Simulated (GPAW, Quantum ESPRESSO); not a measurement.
# Cl K ELNES/XANES of RbCl (Pm-3m) from DFT, part 2 of 4

Do two independent programs agree on the Cl K edge of RbCl (Pm-3m)? The same cell and functional are run with XSpectra and with GPAW.

Quantum ESPRESSO 7.5 and GPAW 26.7.0; core-hole supercells, plane-wave PAW LDA.

So far. Step 2 (Ground state of the crystal (Quantum ESPRESSO)): The mesh shows a gap of 5.33 eV, so the hole is first treated in a charged cell, without the excited electron. Step 3 (Spectrum without a core hole, Cl atom 2 (Quantum …): Main maxima below 24 eV (height): 5.0 eV (2.59), 9.8 eV (1.00), 12.3 eV (0.82), 15.6 eV (1.07), 18.4 eV (1.45) and 22.8 eV (1.07). A K edge sees empty p states on the absorber.

## (6) The atom with a core hole (Quantum ESPRESSO)

Level of this step: all-electron atom with a core hole and its PAW potential, LDA, scalar-relativistic (Quantum ESPRESSO).

The frozen core must hold the hole, so the absorber gets a data set of its own.

Cl.lda-nl-kjpaw-1sch.ld1.in reads:

```
&input
   title='Cl', zed=17., rel=1, iswitch=3, dft='PZ',
   config='1s1 2s2 2p6 3s2 3p6 3d-1'
/
&inputp
   file_pseudopw='Cl.lda-nl-kjpaw-1sch.UPF', author='',
   lpaw=.true.,
   pseudotype=3,
   lloc=2,
   which_augfun='PSQ',
   rmatch_augfun_nc=.true.,
   nlcc=.true.,
   new_core_ps=.true.,
   rcore=1.3,
   tm=.true.,
   zval=8,
   lgipaw_reconstruction=.true., use_paw_as_gipaw=.true.
/
5
3S  1  0  2.00  0.00  1.20  1.30  0.0
3S  1  0  0.00  6.20  1.20  1.30  0.0
3P  2  1  6.00  0.00  1.30  1.60  0.0
3P  2  1  0.00  3.20  1.30  1.60  0.0
3D  3  2  0.00  1.50  1.10  1.10  0.0
```

Run with:

```
$ ld1.x < Cl.lda-nl-kjpaw-1sch.ld1.in > Cl.lda-nl-kjpaw-1sch.ld1.out
```

Output:

```text
     [... banner and references ...]
PAW data will be used for GIPAW calculation
     --------------------------- All-electron run ----------------------------

     Cl
     scalar relativistic calculation

     atomic number is 17.00
     dft =PZ   lsd =0 sic =0 latt =0  beta=0.20 tr2=1.0E-14
     Exchange-correlation= PZ
                           (   1   1   0   0   0   0   0)
     mesh =1157 r(mesh) = 101.16842 a.u. xmin = -7.00 dx = 0.01250
     1 Ry =  13.60569312 eV, c = 137.03599908

     n l     nl                  e(Ry)          e(Ha)          e(eV)
     1 0     1S 1( 1.00)      -214.4565      -107.2282     -2917.8290
     2 0     2S 1( 2.00)       -20.9292       -10.4646      -284.7562
     2 1     2P 1( 6.00)       -16.9142        -8.4571      -230.1290
[...]
final scf error:  8.5E-15 reached in  36 iterations

     Etot =    -712.933733 Ry,    -356.466867 Ha,   -9699.957589 eV

     Ekin =     714.722891 Ry,     357.361445 Ha,    9724.300320 eV
     Encl =   -1743.980913 Ry,    -871.990456 Ha,  -23728.069109 eV
     Eh   =     361.619279 Ry,     180.809639 Ha,    4920.080937 eV
     Exc  =     -45.294990 Ry,     -22.647495 Ha,    -616.269738 eV

     normalization and overlap integrals

     s(1S/1S) =  1.000000  <r> =   0.0896  <r2> =    0.0108  r(max) =   0.0588
     s(1S/2S) = -0.001298
     s(1S/3S) = -0.000424
     s(2S/2S) =  1.000000  <r> =   0.4258  <r2> =    0.2151  r(max) =   0.3471
     s(2S/3S) = -0.000231
     s(2P/2P) =  1.000000  <r> =   0.3790  <r2> =    0.1784  r(max) =   0.2806
     s(2P/3P) = -0.000172
     s(3S/3S) =  1.000000  <r> =   1.4379  <r2> =    2.4127  r(max) =   1.1964
     s(3P/3P) =  1.000000  <r> =   1.6620  <r2> =    3.3377  r(max) =   1.2895

[...]
final scf error:  8.5E-15 reached in  36 iterations

     Etot =    -712.933733 Ry,    -356.466867 Ha,   -9699.957589 eV

     Ekin =     714.722891 Ry,     357.361445 Ha,    9724.300320 eV
     Encl =   -1743.980913 Ry,    -871.990456 Ha,  -23728.069109 eV
     Eh   =     361.619279 Ry,     180.809639 Ha,    4920.080937 eV
     Exc  =     -45.294990 Ry,     -22.647495 Ha,    -616.269738 eV

     normalization and overlap integrals

     s(1S/1S) =  1.000000  <r> =   0.0896  <r2> =    0.0108  r(max) =   0.0588
     s(1S/2S) = -0.001298
     s(1S/3S) = -0.000424
     s(2S/2S) =  1.000000  <r> =   0.4258  <r2> =    0.2151  r(max) =   0.3471
     s(2S/3S) = -0.000231
     s(2P/2P) =  1.000000  <r> =   0.3790  <r2> =    0.1784  r(max) =   0.2806
     s(2P/3P) = -0.000172
     s(3S/3S) =  1.000000  <r> =   1.4379  <r2> =    2.4127  r(max) =   1.1964
     s(3P/3P) =  1.000000  <r> =   1.6620  <r2> =    3.3377  r(max) =   1.2895

     ------------------------ End of All-electron run ------------------------

     ---------------------- Testing the pseudopotential ----------------------

     Cl
     scalar relativistic calculation

     atomic number is 17.00   valence charge is  8.00
     dft = SLA  PZ   NOGX NOGC   lsd =0 sic =0 latt =0  beta=0.20 tr2=1.0E-14
     mesh =1157 r(mesh) = 101.16842 xmin = -7.00 dx = 0.01250

     n l     nl             e AE (Ry)        e PS (Ry)    De AE-PS (Ry)
     1 0     3S   1( 2.00)       -1.70167       -1.70168        0.00002
     2 1     3P   1( 6.00)       -0.77163       -0.77164        0.00001

     eps = 8.3E-17  iter =  4

     Etot =    -712.933733 Ry,    -356.466867 Ha,   -9699.957589 eV
     Etotps =   -78.621494 Ry,     -39.310747 Ha,   -1069.699917 eV

     Ekin =      52.885453 Ry,      26.442727 Ha,     719.543245 eV
     Encl =    -122.473888 Ry,     -61.236944 Ha,   -1666.342138 eV
     Ehrt =      36.261926 Ry,      18.130963 Ha,     493.368632 eV
     Ecxc =     -45.294984 Ry,     -22.647492 Ha,    -616.269656 eV
     (Ecc =      -0.379933 Ry,      -0.189966 Ha,      -5.169246 eV)

     ---------------------- End of pseudopotential test ----------------------
```

Elapsed: 0.67 s, on 1 MPI rank of Arm Neoverse V2, shared host; peak memory 0.12 GiB.

Removing the core electron and adding it to the valence shell costs the free atom 2820.4 eV.

## (7) Supercell with FCH, Cl atom 2 (Quantum ESPRESSO)

The holes are 6.5 Å apart. The excited electron is left out and a uniform background balances the charge.

scf.in reads:

```
&control
   calculation='scf', prefix='x', pseudo_dir='../pp', outdir='tmp', tprnfor=.true.
/
&system
   ibrav=0, nat=8, ntyp=3, nbnd=36
   ecutwfc=51, ecutrho=290
   occupations='fixed'
   tot_charge=1
/
&electrons
   conv_thr=8.0e-08, electron_maxstep=120
   mixing_beta=0.5
/
ATOMIC_SPECIES
Rb 1.0 Rb.lda-spn-kjpaw.UPF
Cl0 1.0 Cl.lda-nl-kjpaw-1sch.UPF
Cl 1.0 Cl.lda-nl-kjpaw.UPF
CELL_PARAMETERS angstrom
  3.74000000 3.74000000 3.74000000
  -3.74000000 3.74000000 -3.74000000
  -3.74000000 -3.74000000 3.74000000
ATOMIC_POSITIONS crystal
Rb   0.00000000 0.00000000 0.00000000
Rb   0.00000000 0.50000000 0.50000000
Rb   0.50000000 0.00000000 0.50000000
Rb   0.50000000 0.50000000 0.00000000
Cl0  0.50000000 0.00000000 0.00000000
Cl   0.50000000 0.50000000 0.50000000
Cl   0.00000000 0.00000000 0.50000000
Cl   0.00000000 0.50000000 0.00000000
K_POINTS automatic
4 4 4 0 0 0
```

Run with:

```
$ OMP_NUM_THREADS=1 mpirun --oversubscribe --bind-to none -np 4 pw.x -nk 4 -in scf.in > scf.out
```

Output:

```text
     [... banner and references ...]
[banner, memory and clock lines left out]
using ibrav=0 with symmetry is DISCOURAGED, use correct ibrav instead

     G-vector sticks info

     bravais-lattice index     =            0
     lattice parameter (alat)  =      12.2414  a.u.
     unit-cell volume          =    1412.1193 (a.u.)^3
     number of atoms/cell      =            8
     number of atomic types    =            3
     number of electrons       =        64.00
     number of Kohn-Sham states=           36
     kinetic-energy cutoff     =      51.0000  Ry
     charge density cutoff     =     290.0000  Ry
     scf convergence threshold =      8.0E-08
     mixing beta               =       0.5000
     number of iterations used =            8  plain     mixing
     Exchange-correlation= SLA  PZ   NOGX NOGC
                           (   1   1   0   0   0   0   0)

     celldm(1)=  12.241400  celldm(2)=   0.000000  celldm(3)=   0.000000
     celldm(4)=   0.000000  celldm(5)=   0.000000  celldm(6)=   0.000000

     crystal axes: (cart. coord. in units of alat)
               a(1) = (   0.577350   0.577350   0.577350 )
               a(2) = (  -0.577350   0.577350  -0.577350 )
               a(3) = (  -0.577350  -0.577350   0.577350 )

     reciprocal axes: (cart. coord. in units 2 pi/alat)
               b(1) = ( -0.000000  0.866025  0.866025 )
               b(2) = ( -0.866025  0.866025  0.000000 )
               b(3) = ( -0.866025  0.000000  0.866025 )

     PseudoPot. #1 for Rb:     Pseudo is Projector augmented-wave + core cor, Zval =  9.0

     PseudoPot. #2 for Cl:     Pseudo is Projector augmented-wave + core cor, Zval =  8.0

[...]
Davidson diagonalization with overlap
     ethr =  1.82E-09,  avg # of iterations =  3.1

     total energy              =   -1240.76274842 Ry
     estimated scf accuracy    <       0.00000053 Ry

     iteration #  8     ecut=    51.00 Ry     beta= 0.50
     Davidson diagonalization with overlap
     ethr =  8.23E-10,  avg # of iterations =  2.0

     End of self-consistent calculation

          k =-0.0000 0.0000 0.0000 (  8685 PWs)   bands (ev):

   -20.2596 -20.1217 -20.1217 -20.1217 -14.5483  -8.2255  -8.0204  -8.0204
    -5.1067  -5.1067  -5.1067  -4.7527  -4.7527  -4.7527  -4.1037  -4.1037
    -4.1037  -4.0468  -3.8153  -3.8153  -1.5270  -1.5270  -1.5270   3.3773
     3.3773   3.3773   3.6706   3.6706   3.6706   4.2875   4.2875   4.2875
     8.6707   9.6044   9.8501   9.8505

     [... bands of 7 further k-points ...]

     highest occupied, lowest unoccupied level (ev):     4.2875    8.6707

!    total energy              =   -1240.76274855 Ry
     total all-electron energy =    -27297.021217 Ry
     estimated scf accuracy    <          1.9E-09 Ry

     The total energy is the sum of the following terms:
     one-electron contribution =     -32.40465704 Ry
     hartree contribution      =      48.11370760 Ry
     xc contribution           =    -105.25911413 Ry
     ewald contribution        =    -273.86293796 Ry
     one-center paw contrib.   =    -877.34974702 Ry

     convergence has been achieved in   8 iterations

     Forces acting on atoms (cartesian axes, Ry/au):

     atom    1 type  1   force =    -0.00000000    0.00000000   -0.00000000
     atom    2 type  1   force =     0.00000000    0.00000000   -0.00000000
     atom    3 type  1   force =    -0.00000000    0.00000000    0.00000000
[...]
atom    7 type  3   force =     0.00000000    0.00000000   -0.00000000
     atom    8 type  3   force =    -0.00000000    0.00000000    0.00000000

     Total force =     0.000000     Total SCF correction =     0.000000

     XML data file, charge density, pseudopotentials, collected wavefunctions
```

The job ended after 15 s (4 MPI ranks; peak memory 0.24 GiB).

Energy with the hole: -371394.894 eV, cores included.

## (8) Spectrum with FCH, Cl atom 2 (Quantum ESPRESSO)

The Lanczos recursion gives the spectrum without computing empty bands; each polarisation needs a run of its own on the full k mesh. xe0 is set between filled and empty states, and states below it are cut. The file of filecore holds the core orbital, taken from the hole-free data set.

xspectra.in reads:

```
&input_xspectra
   calculation='xanes_dipole', edge='K'
   prefix='x', outdir='tmp', xiabs=2, xe0=6.4791
   xonly_plot=.false., x_save_file='xanes.sav'
   xniter=3000, xcheck_conv=20, xerror=0.005
   xcoordcrys=.false., xepsilon(1)=1, xepsilon(2)=0, xepsilon(3)=0
/
&plot
   xnepoint=413, xemin=-10, xemax=45, terminator=.true., cut_occ_states=.true.
   xgamma=0.4
/
&pseudos
   filecore='../Cl.wfc'
/
&cut_occ
   cut_desmooth=0.1, cut_stepl=0.05, cut_stepu=0.05, cut_ierror=1e-5
/
4 4 4 0 0 0
```

Run with:

```
$ OMP_NUM_THREADS=1 mpirun --oversubscribe --bind-to none -np 4 xspectra.x -nk 4 -in xspectra.in > xspectra.out
```

Output:

```text
     [... banner and references ...]
Reading input_file

     calculation: xanes_dipole

     xepsilon  [cartesian coordinates]:   1.000000   0.000000   0.000000

     xonly_plot: FALSE
        => complete calculation: Lanczos + spectrum plot

     filecore (core-wavefunction file): ../Cl.wfc

     main plot parameters:
        cut_occ_states: TRUE
        gamma_mode:  constant
        -> using xgamma [eV]:  0.40
        xemin [eV]: -10.00
        xemax [eV]:  45.00
        xnepoint:  413
        xe0 [eV]:   6.479100 (energy zero read in input file)

     WARNING: variable ef_r is obsolete

                      Reading SCF save directory: x.save

     tmp/x.save/

     Exchange-correlation= PZ
                           (   1   1   0   0   0   0   0)

     G-vector sticks info

                           Getting the Fermi energy

     From SCF save directory:
        ehomo [eV]:    4.2875 (highest occupied level)
        elumo [eV]:    8.6707 (lowest occupied level)
        ef    [eV]:    4.2875

     -> ef (in eV) will be written in x_save_file

                           Energy zero of the spectrum

     -> ef will NOT be used as energy zero of the spectrum
       (because xe0 read in input file)

     G-vector sticks info

     bravais-lattice index     =            0
     lattice parameter (alat)  =      12.2414  a.u.
     unit-cell volume          =    1412.1193 (a.u.)^3
     number of atoms/cell      =            8
     number of atomic types    =            3
     number of electrons       =        64.00
     number of Kohn-Sham states=           36
     kinetic-energy cutoff     =      51.0000  Ry
     charge density cutoff     =     290.0000  Ry
     Exchange-correlation= PZ
                           (   1   1   0   0   0   0   0)

     celldm(1)=  12.241400  celldm(2)=   0.000000  celldm(3)=   0.000000
     celldm(4)=   0.000000  celldm(5)=   0.000000  celldm(6)=   0.000000

     crystal axes: (cart. coord. in units of alat)
               a(1) = (   0.577350   0.577350   0.577350 )
               a(2) = (  -0.577350   0.577350  -0.577350 )
               a(3) = (  -0.577350  -0.577350   0.577350 )

     reciprocal axes: (cart. coord. in units 2 pi/alat)
               b(1) = ( -0.000000  0.866025  0.866025 )
               b(2) = ( -0.866025  0.866025  0.000000 )
               b(3) = ( -0.866025  0.000000  0.866025 )

     PseudoPot. #1 for Rb:     Pseudo is Projector augmented-wave + core cor, Zval =  9.0

     PseudoPot. #2 for Cl:     Pseudo is Projector augmented-wave + core cor, Zval =  8.0

     PseudoPot. #3 for Cl:     Pseudo is Projector augmented-wave + core cor, Zval =  7.0

     atomic species   valence    mass     pseudopotential
     Rb                9.00     1.00000     Rb( 1.00)
     Cl0               8.00     1.00000     Cl( 1.00)
     Cl                7.00     1.00000     Cl( 1.00)

     48 Sym. Ops., with inversion, found

   Cartesian axes

     site n.     atom                  positions (alat units)
         1        Rb     tau(   1) = (   0.0000000   0.0000000   0.0000000  )
         2        Rb     tau(   2) = (  -0.5773503   0.0000000   0.0000000  )
         3        Rb     tau(   3) = (   0.0000000   0.0000000   0.5773503  )
         4        Rb     tau(   4) = (   0.0000000   0.5773503   0.0000000  )
         5        Cl0    tau(   5) = (   0.2886751   0.2886751   0.2886751  )
         6        Cl     tau(   6) = (  -0.2886751   0.2886751   0.2886751  )
         7        Cl     tau(   7) = (  -0.2886751  -0.2886751   0.2886751  )
         8        Cl     tau(   8) = (  -0.2886751   0.2886751  -0.2886751  )

     number of k points=    64
                       cart. coord. in units 2pi/alat
        k(    1) = (  -0.0000000   0.0000000   0.0000000), wk =   0.0312500
        k(    2) = (  -0.2165064   0.0000000   0.2165064), wk =   0.0312500
        k(    3) = (  -0.4330127   0.0000000   0.4330127), wk =   0.0312500
        k(    4) = (  -0.6495191   0.0000000   0.6495191), wk =   0.0312500
        k(    5) = (  -0.2165064   0.2165064   0.0000000), wk =   0.0312500
[...]
k(   62) = (  -0.8660254   1.2990381   0.8660254), wk =   0.0312500
        k(   63) = (  -1.0825318   1.2990381   1.0825318), wk =   0.0312500
        k(   64) = (  -1.2990381   1.2990381   1.2990381), wk =   0.0312500

     Dense  grid:   117983 G-vectors     FFT dimensions: (  72,  72,  72)

     Smooth grid:    69385 G-vectors     FFT dimensions: (  60,  60,  60)

     The potential is recalculated from file :
     tmp/x.save/charge-density

     Starting wfcs are   48 atomic wfcs
     Checking if some PAW data can be deallocated...

               Reading core wavefunction file for the absorbing atom

     ../Cl.wfc successfully read

                              Attributing the PAW radii
                     for the absorbing atom [units: Bohr radius]

        PAW proj 1: r_paw(l= 0)= 1.95  (1.5*r_cut)
        PAW proj 2: r_paw(l= 0)= 1.95  (1.5*r_cut)
        PAW proj 3: r_paw(l= 1)= 2.40  (1.5*r_cut)
        PAW proj 4: r_paw(l= 1)= 2.40  (1.5*r_cut)

        NB: The calculation will not necessary use all these r_paw values.
            - For a edge in the electric-dipole approximation,
              only the r_paw(l=1) values are used.
            - For a K edge in the electric-quadrupole approximation,
              only the r_paw(l=2) values are used.

            - For a L2 or L3 edge in the electric-quadrupole approximation,

              all projectors (s, p and d) are used.

                          Starting XANES calculation
                     in the electric dipole approximation

     Method of calculation based on the Lanczos recursion algorithm
        - STEP 1: Construction of a kpoint-dependent Lanczos basis,
          in which the Hamiltonian is tridiagonal (each 'iter'
          corresponds to the calculation of one more Lanczos vector)
        - STEP 2: Calculation of the cross-section as a continued fraction
          averaged over the k-points.

     ... Begin STEP 1 ...

        Radial transition matrix element(s) used in the calculation of the
        initial vector of the Lanczos basis (|tilde{phi}_abs> normalized)
        | For PAW proj. (l=1) #1: radial matrix element =   0.019254763
        | For PAW proj. (l=1) #2: radial matrix element =   0.026369894

NB: the    16 k-point are not all listed below because npool=  4
        |-------------------------------------------------------------
        ! k-point #     1:  (-0.0000,  0.0000,  0.0000),  0.0312,   1
        |-------------------------------------------------------------
 okvan= T
        |   Norm of the initial Lanczos vector: 0.18065196E-01
        |   Estimated error at iter     20:   1.00561282
        |   Estimated error at iter     40:   0.33196999
        |   Estimated error at iter     60:   0.31808085
        |   Estimated error at iter     80:   0.12593982
        |   Estimated error at iter    100:   0.01337345
[...]
!   => CONVERGED at iter    160 with error=  0.00121781
        |-------------------------------------------------------------
        ! k-point #     2:  (-0.2165,  0.0000,  0.2165),  0.0312,   1
        |-------------------------------------------------------------
 okvan= T
        |   Norm of the initial Lanczos vector: 0.18064293E-01
[...]
!   => CONVERGED at iter    440 with error=  0.00213083
        |-------------------------------------------------------------
     [... 13 further k-points ...]
        ! k-point #    16:  (-1.2990,  0.6495,  0.6495),  0.0312,   1
        |-------------------------------------------------------------
 okvan= T
        |   Norm of the initial Lanczos vector: 0.18065016E-01
[...]
|   Estimated error at iter    260:   0.02096842
        |   Estimated error at iter    280:   0.01974784
        |   Estimated error at iter    300:   0.01386509
        !   => CONVERGED at iter    320 with error=  0.00428232

     Results of STEP 1 successfully written in x_save_file
     x_save_file name:
     ->  xanes.sav
     x_save_file version:  2

     ... End STEP 1 ...

     ... Begin STEP 2 ...

     The spectrum is calculated using the following parameters:
        xe0 [eV]:    6.4791
        the occupied states are elimintate from the spectrum
        xemin [eV]: -10.00
        xemax [eV]:  45.00
        xnepoint:  413
        constant broadening parameter [eV]:    0.400
        Core level energy [eV]:  -2822.
         (from electron binding energy of neutral atoms in X-ray data booklet)

     Cross-section successfully written in xanes.dat

     ... End STEP 2 ...

                                END JOB XSpectra
```

Run time: 44 s. Hardware: 4 MPI ranks; peak memory 0.18 GiB.

The Cl K spectrum, Cl atom 2, full core hole (charged cell) (energy from the lowest empty level; intensity scaled to a mean of 1 over the first 20 eV; the points at xe0, where the cut of filled states can leave a spike, are interpolated):

```
E (eV)  intensity
  -2.0       0.05
  -1.5       0.06
  -1.0       0.07
  -0.5       0.09
   0.0       0.13
   0.5       0.22
   1.0       0.35
   1.5       0.68
   2.0       1.11
   2.5       1.31
   3.0       1.58
   3.5       1.42
   4.0       1.63
   4.5       1.80
   5.0       1.85
   5.5       1.70
   6.0       1.61
   6.5       1.02
   7.0       0.80
   7.5       0.51
   8.0       0.43
   8.5       0.54
   9.0       0.65
   9.5       0.82
  10.0       0.82
  10.5       0.61
  11.0       0.45
  11.5       0.50
  12.0       0.67
  12.5       0.75
  13.0       0.83
  13.5       0.94
  14.0       0.81
  14.5       0.91
  15.0       0.99
  15.5       0.97
  16.0       0.99
  16.5       0.97
  17.0       0.98
  17.5       1.41
  18.0       1.58
  18.5       1.67
  19.0       1.33
  19.5       1.13
  20.0       1.04
  20.5       1.04
  21.0       1.02
  21.5       0.86
  22.0       0.55
  22.5       0.54
  23.0       0.73
  23.5       0.84
  24.0       1.03
  24.5       1.52
  25.0       1.24
  25.5       1.07
  26.0       1.11
  26.5       1.28
  27.0       1.03
  27.5       0.89
  28.0       0.88
  28.5       0.71
  29.0       0.81
  29.5       1.12
  30.0       1.10
  30.5       0.78
  31.0       0.73
  31.5       0.79
  32.0       0.86
```

Main maxima below 24 eV (height): 3.2 eV (1.60), 4.8 eV (1.89), 15.3 eV (1.00), 16.2 eV (1.07), 18.4 eV (1.72) and 20.2 eV (1.10). 

The hole costs E(hole) − E(ground) = 2818.85 eV, and the lowest empty level of the hole cell lies at 8.67 eV, which puts the zero at 2827.52 eV. One term is added: -17.80 eV, since the hole is spin-paired here and a spin-polarised one costs that much less in the free atom (computed apart). The photon energy is then 2809.72 eV. The functional and the charged cell's background leave an error in such absolute values: in the free atom LDA prices this hole 9.7 eV below PBE (computed apart), and PBE is itself good to a few eV.

(Part 2 of 4 ends here.)

[Banner, clock and machine lines of the logs are left out without a mark of their own.]

[Logs are printed without paths, hosts, clocks, repeated set-up lines and the standing remarks that a program may print on its own settings, such as how far it seeks lower states.]

[Hosts, paths, dates, database ids (printed as entryN), source tags and the programs' standing remarks are cut or masked in the printed files.]

[Lists of maxima count a maximum above −3 eV only where it reaches 4 % of the highest in the window and stands out from its surroundings by 2 % of it (1.5 % where it reaches 55 %); shoulders and weaker maxima are passed over, and of the rest the first, up to two pre-edge ones and the few strongest are named.]
